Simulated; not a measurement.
# hypothetical GdCuC2: parallel and opposed starts

A self-consistent run ends on one state, which hangs on the start. Several orders of hypothetical GdCuC2 are therefore started and their energies compared.

Method: PBEsol with U = 6 eV on Gd f; plane-wave spin-polarised DFT, collinear, default PAW files, relaxation of atoms and cell.

Report form: the programs' logs are mostly left out.

In doubt: couplings from runs with rigid moments are approximate, which bears on exchange couplings and what follows from them.

## Step 1: The structure

The structure is orthorhombic, space group Amm2 (No. 38). The conventional cell has a = 3.667 Å, b = 4.514 Å, c = 6.044 Å, α = 90.00°, β = 90.00°, γ = 90.00°. Nearest to Gd lie 8 C at 2.68 to 2.70 Å and 6 Cu at 2.96 to 2.99 Å. Cu has 4 C at 1.95 to 1.99 Å and 6 Gd at 2.96 to 2.99 Å nearest. Nearest to C lie 1 C at 1.38 Å and 2 Cu at 1.95 to 1.99 Å and 4 Gd at 2.68 to 2.70 Å. invented: GdCoC2 (Amm2) with Cu for Co. Farther neighbours are not listed.

## Step 2: A first, coarse relaxation

Lattice and positions are set free, within the symmetry that the program keeps.

The input, input.yaml:

```yaml
crystal:
  lattice:
    - [3.667195, 0.0, 0.0]
    - [0.0, 2.256786, 3.021894]
    - [0.0, -2.256786, 3.021894]
  atoms:
    - { symbol: Gd, position: [0.0, 0.00388472, 0.00388472], spin: 7.0 }
    - { symbol: Cu, position: [0.5, 0.38828412, 0.38828412] }
    - { symbol: C, position: [0.5, 0.84968538, 0.54313322] }
    - { symbol: C, position: [0.5, 0.54313322, 0.84968538] }
magnetization:
  spin_polarized: true
kpoints:
  mp_grid: { grid: [8, 8, 8] }
hamiltonian:
  xc: pbesol
  hubbard: { sites: [{ species: Gd, l: f, u_eff: 6.0 }] }
scf:
  occupations: { method: fermi_dirac, width: 0.05 }
  lower_state_search: "off"
relax:
  adjacent_minimum: "off"
  f_tol: 0.05
  max_steps: 40
  cell: { stress_tol: 0.5 }
```

Started as:

```
$ dft run input.yaml --threads 2 --pin off --max-ram 5120MiB --backend cpu --events-out ev --progress --plain --runs-dir out
```

It took 2 min on 2 threads of Arm Neoverse V2, shared host; peak memory 0.72 GiB; 3.9 min of CPU time.

Step by step:

```csv
step,energy less that of the first step (eV),largest force component (eV/Å),pressure (GPa),volume (Å³)
1,0.0000,0.3460,0.98,50.02
2,-0.0049,0.5902,2.37,49.45
3,-0.0280,0.2751,0.80,49.91
4,-0.0328,0.2914,0.71,50.19
5,-0.0351,0.0236,-0.07,50.20
6*,-0.0361,0.0238,-0.05,50.20
```

Relaxation steps marked * repeat the geometry before them on a plane-wave basis chosen anew for their cell, so energy and pressure can jump there.

Forces are held to the 4 operations that the run works with; a distortion that breaks them can't arise in this run.

```csv
"conventional cell, symmetrised",before,after,change
a (Å),3.667,3.596,-2.0 %
b (Å),4.514,4.496,-0.4 %
c (Å),6.044,6.210,+2.8 %
volume (Å³/atom),12.50,12.55,+0.4 %
```

Final coordinates:

```cif
data_structure
_symmetry_space_group_name_H-M 'P 1'
_symmetry_Int_Tables_number 1
_cell_length_a 3.5957
_cell_length_b 3.8336
_cell_length_c 3.8336
_cell_angle_alpha 71.812
_cell_angle_beta 90.000
_cell_angle_gamma 90.000
_cell_volume 50.20
loop_
_atom_site_label
_atom_site_type_symbol
_atom_site_fract_x
_atom_site_fract_y
_atom_site_fract_z
_atom_site_occupancy
Gd1 Gd 0.00000 0.00323 0.00323 1
Cu2 Cu 0.50000 0.38721 0.38721 1
C3 C 0.50000 0.84960 0.54494 1
C4 C 0.50000 0.54494 0.84960 1
```

The relaxation ends with a largest force component of 0.024 eV/Å and a pressure of -0.05 GPa.

## Step 3: Relaxation

This relaxation starts from the cell in which the run before ended, with a plane-wave basis chosen for that cell.

input.yaml, the sections that differ from step 2:

```yaml
crystal:
  lattice:
    - [3.59567894, 0.0, 0.0]
    - [0.0, 2.24823182, 3.10515075]
    - [0.0, -2.24823182, 3.10515075]
  atoms:
    - { symbol: Gd, position: [0.0, 0.00323189, 0.00323189], spin: 7.0 }
    - { symbol: Cu, position: [0.5, 0.38720907, 0.38720907] }
    - { symbol: C, position: [0.5, 0.84960248, 0.54494401] }
    - { symbol: C, position: [0.5, 0.54494401, 0.84960248] }
kpoints:
  mp_grid: { grid: [10, 10, 10] }
relax:
  adjacent_minimum: "off"
  f_tol: 0.01
  max_steps: 60
  cell: {}
# magnetization, hamiltonian, scf: as in step 2
```

Elapsed: 2.6 min, on 2 threads; peak memory 0.98 GiB; 5 min of CPU time.

The steps of the relaxation:

```csv
step,energy less that of the first step (eV),largest force component (eV/Å),pressure (GPa),volume (Å³)
1,0.0000,0.0289,0.00,50.20
2,-0.0001,0.0303,0.03,50.19
3,-0.0001,0.0146,0.00,50.20
4,-0.0001,0.0086,0.00,50.21
5*,-0.0001,0.0086,0.00,50.21
```

Relaxation steps marked * repeat the geometry before them on a plane-wave basis chosen anew for their cell, so energy and pressure can jump there.

The run keeps the 4 symmetry operations that it works with, so distortions that break them were not tested.

```csv
"conventional cell, symmetrised",before,after,change
a (Å),3.596,3.596,-0.0 %
b (Å),4.496,4.500,+0.1 %
c (Å),6.210,6.207,-0.1 %
volume (Å³/atom),12.55,12.55,+0.0 %
```

Final coordinates:

```cif
data_structure
_symmetry_space_group_name_H-M 'P 1'
_symmetry_Int_Tables_number 1
_cell_length_a 3.5956
_cell_length_b 3.8330
_cell_length_c 3.8330
_cell_angle_alpha 71.884
_cell_angle_beta 90.000
_cell_angle_gamma 90.000
_cell_volume 50.21
loop_
_atom_site_label
_atom_site_type_symbol
_atom_site_fract_x
_atom_site_fract_y
_atom_site_fract_z
_atom_site_occupancy
Gd1 Gd 0.00000 0.00293 0.00293 1
Cu2 Cu 0.50000 0.38693 0.38693 1
C3 C 0.50000 0.84975 0.54537 1
C4 C 0.50000 0.54537 0.84975 1
```

The cell grew by 0.0 % in volume.

## Step 4: Start 1: ferro +

A self-consistent run from these starting moments shows which magnetic state they lead to.

All moments start parallel, the simplest order.

input.yaml, the sections that differ from step 3:

```yaml
crystal:
  lattice:
    - [3.59563554, 0.0, 0.0]
    - [0.0, 2.24986182, 3.10325021]
    - [0.0, -2.24986182, 3.10325021]
  atoms:
    - { symbol: Gd, position: [0.0, 0.00293247, 0.00293247], spin: 7.0 }
    - { symbol: Cu, position: [0.5, 0.38693397, 0.38693397] }
    - { symbol: C, position: [0.5, 0.84975286, 0.54536815] }
    - { symbol: C, position: [0.5, 0.54536815, 0.84975286] }
scf:
  occupations: { method: fermi_dirac, width: 0.05 }
checkpoint:
  write: ground.run
  compress: false
  write_wavefunctions: false
  write_every: 100000
# magnetization, kpoints, hamiltonian: as in step 3
# relax: removed
```

Wall time 51 s (2 threads); peak memory 0.91 GiB.

Site moment by atom:

```csv
atom,site moment (μB)
Gd1,6.99
Cu2,0.00
C3,-0.01
C4,-0.01
```

The run ends ferromagnetic, with moments up to 6.99 μB.

## Step 5: Start 2: antiferro q=(1/2,1/2,1/2) +−

Wavevectors q are in fractions of the reciprocal vectors of the first cell as typed.

Opposed moments come next; the k mesh has the same density, so that energies compare.

This order needs a doubled cell of 8 atoms.

input.yaml, the sections that differ from step 4:

```yaml
crystal:
  lattice:
    - [7.19127108, 0.0, 0.0]
    - [3.59563554, 2.24986182, 3.10325021]
    - [3.59563554, -2.24986182, 3.10325021]
  atoms:
    - { symbol: Gd, position: [0.99706753, 0.00293247, 0.00293247], spin: 7.0 }
    - { symbol: Gd, position: [0.49706753, 0.00293247, 0.00293247], spin: -7.0 }
    - { symbol: Cu, position: [0.86306603, 0.38693397, 0.38693397] }
    - { symbol: Cu, position: [0.36306603, 0.38693397, 0.38693397] }
    - { symbol: C, position: [0.552439495, 0.84975286, 0.54536815] }
    - { symbol: C, position: [0.052439495, 0.84975286, 0.54536815] }
    - { symbol: C, position: [0.552439495, 0.54536815, 0.84975286] }
    - { symbol: C, position: [0.052439495, 0.54536815, 0.84975286] }
kpoints:
  mp_grid: { grid: [5, 10, 10] }
# magnetization, hamiltonian, scf, checkpoint: as in step 4
```

Elapsed: 56 s, on 2 threads; peak memory 1.1 GiB; 1.8 min of CPU time.

Site moment by atom:

```csv
atom,site moment (μB)
Gd1,7.00
Gd2,-7.00
Cu3,0.00
Cu4,0.00
C5,0.00
C6,0.00
C7,0.00
C8,0.00
```

The run ends antiferromagnetic, with moments up to 7.00 μB, 1.57 meV an atom below the first run in free energy.

## Step 6: Start 3: antiferro q=(1/2,0,0) +−

The density is converged from the given moments; the state reached depends on that start.

This order needs a doubled cell of 8 atoms.

This run holds the same structure in another cell (b 5.256 → 3.833 Å, c 5.256 → 3.833 Å, α 50.7 → 71.9°, β 46.8 → 90.0°, γ 46.8 → 90.0°).

input.yaml, the sections that differ from step 5:

```yaml
crystal:
  lattice:
    - [7.19127108, 0.0, 0.0]
    - [0.0, 2.24986182, 3.10325021]
    - [0.0, -2.24986182, 3.10325021]
  atoms:
    - { symbol: Gd, position: [0.0, 0.00293247, 0.00293247], spin: 7.0 }
    - { symbol: Gd, position: [0.5, 0.00293247, 0.00293247], spin: -7.0 }
    - { symbol: Cu, position: [0.25, 0.38693397, 0.38693397] }
    - { symbol: Cu, position: [0.75, 0.38693397, 0.38693397] }
    - { symbol: C, position: [0.25, 0.84975286, 0.54536815] }
    - { symbol: C, position: [0.75, 0.84975286, 0.54536815] }
    - { symbol: C, position: [0.25, 0.54536815, 0.84975286] }
    - { symbol: C, position: [0.75, 0.54536815, 0.84975286] }
# magnetization, kpoints, hamiltonian, scf, checkpoint: as in step 5
```

Elapsed: 59 s, on 2 threads; peak memory 1.1 GiB.

Site moment by atom:

```csv
atom,site moment (μB)
Gd1,6.99
Gd2,-6.99
Cu3,0.00
Cu4,0.00
C5,0.00
C6,0.00
C7,0.00
C8,0.00
```

The run ends antiferromagnetic, with moments up to 6.99 μB, 0.671 meV an atom below the first run in free energy.

## Step 7: Run 4 (antiferro q=(1/2,0,1/2) +−)

The cell is doubled to 8 atoms to hold this order.

This run holds the same structure in another cell (c 3.833 → 5.256 Å, α 71.9 → 76.9°, β 90.0 → 46.8°).

input.yaml, the sections that differ from step 6:

```yaml
crystal:
  lattice:
    - [7.19127108, 0.0, 0.0]
    - [0.0, 2.24986182, 3.10325021]
    - [3.59563554, -2.24986182, 3.10325021]
  atoms:
    - { symbol: Gd, position: [0.998533765, 0.00293247, 0.00293247], spin: 7.0 }
    - { symbol: Gd, position: [0.498533765, 0.00293247, 0.00293247], spin: -7.0 }
    - { symbol: Cu, position: [0.056533015, 0.38693397, 0.38693397] }
    - { symbol: Cu, position: [0.556533015, 0.38693397, 0.38693397] }
    - { symbol: C, position: [0.977315925, 0.84975286, 0.54536815] }
    - { symbol: C, position: [0.477315925, 0.84975286, 0.54536815] }
    - { symbol: C, position: [0.82512357, 0.54536815, 0.84975286] }
    - { symbol: C, position: [0.32512357, 0.54536815, 0.84975286] }
# magnetization, kpoints, hamiltonian, scf, checkpoint: as in step 6
```

It took 99 s on 2 threads; peak memory 1.6 GiB.

The run ends antiferromagnetic, with moments up to 6.99 μB, 0.631 meV an atom below the first run in free energy.

## Step 8: Ranking

Lowest of the starts tried; no proof of the ground state. Ranking, by row:

```csv
typed order,final state,order kept,energy over the lowest (meV an atom),energy (meV a magnetic atom),largest moment (μB),net moment (μB a cell),atoms
"antiferro q=(1/2,1/2,1/2) +-",antiferromagnetic,yes,0,0,7.001,0,8
"antiferro q=(1/2,0,0) +-",antiferromagnetic,yes,0.903,3.614,6.992,0,8
"antiferro q=(1/2,0,1/2) +-",antiferromagnetic,yes,0.944,3.774,6.992,0,8
ferro +,ferromagnetic,yes,1.574,6.297,6.988,7.092,4
```

## Step 9: Do the couplings give these energies?

Couplings from a run on the lowest state (rigid moments), for some of the shells:

```csv
pair,distance (Å),mean J (meV),range within the shell (meV)
Gd–Gd,3.60,0.459,0
Gd–Gd,3.83,-0.731,0
Gd–Gd,4.50,0.0541,0
Gd–Gd,5.26,-0.112,0
Gd–Gd,5.76,-0.190,0
Gd–Gd,6.21,-0.0826,0
Gd–Gd,7.17,-0.0131,0
Gd–Gd,7.19,-0.0546,0
```

With E = −Σ J e·e over ordered pairs, summed pair by pair out to 11.69 Å, the orders cost (meV a magnetic atom):

```csv
typed order,self-consistent,from the couplings
"antiferro q=(1/2,1/2,1/2) +-",0.0,0.0
"antiferro q=(1/2,0,0) +-",3.6,3.9
"antiferro q=(1/2,0,1/2) +-",3.8,3.5
ferro +,6.3,6.6
```

## Step 10: Outcome

* lowest state found: antiferromagnetic (typed antiferro q=(1/2,1/2,1/2) +−)
* largest site moment in that state: 7.00 μB
* net moment a cell in that state: 0 μB
* next state: antiferromagnetic, 3.61 meV a magnetic atom higher

**Reading.** Of the runs that finished, the antiferromagnetic state from the start «antiferro q=(1/2,1/2,1/2) +−» lies lowest, with moments up to 7.00 μB, 3.6 meV a magnetic atom below the next, another antiferromagnetic state. The moments on Gd change by no more than 1 % between the orders, so they keep their size. A coupling run on the lowest state with moments reads a negative rotation (-3.6 meV a cell at q = (0.42, -0.33, -0.33) of its cell, a point of a coarse mesh), so another order, collinear or not, may lie lower; for orders in the ranking the self-consistent energies outweigh this reading. The couplings rank the orders otherwise than the self-consistent runs; why was not tested. Over both relaxations the volume changed by +0.4 %. The shortest Gd–Gd distance went from 3.67 to 3.60 Å.

**Limits.** Only free energies at a smearing of 0.05 eV are compared; with states at the Fermi level the differences shift at zero width. Only the starts of this study were tried; further patterns, canted and longer-period orders are not in the ranking. The 4f shell is half filled, so it carries no orbital moment to first order.

[Logs and program files are shortened in this print: banners, set-up blocks, solver, clock and traceback lines can be left out without a mark of their own.]

[Logs are printed without paths, hosts, clocks, repeated set-up lines and the standing remarks that a program may print on its own settings, such as how far it seeks lower states.]

[Hosts, paths, dates, database ids (printed as entryN), source tags and the programs' standing remarks are cut or masked in the printed files.]

[Where a cell is said to come from a database of computed structures, the database is the Materials Project.]
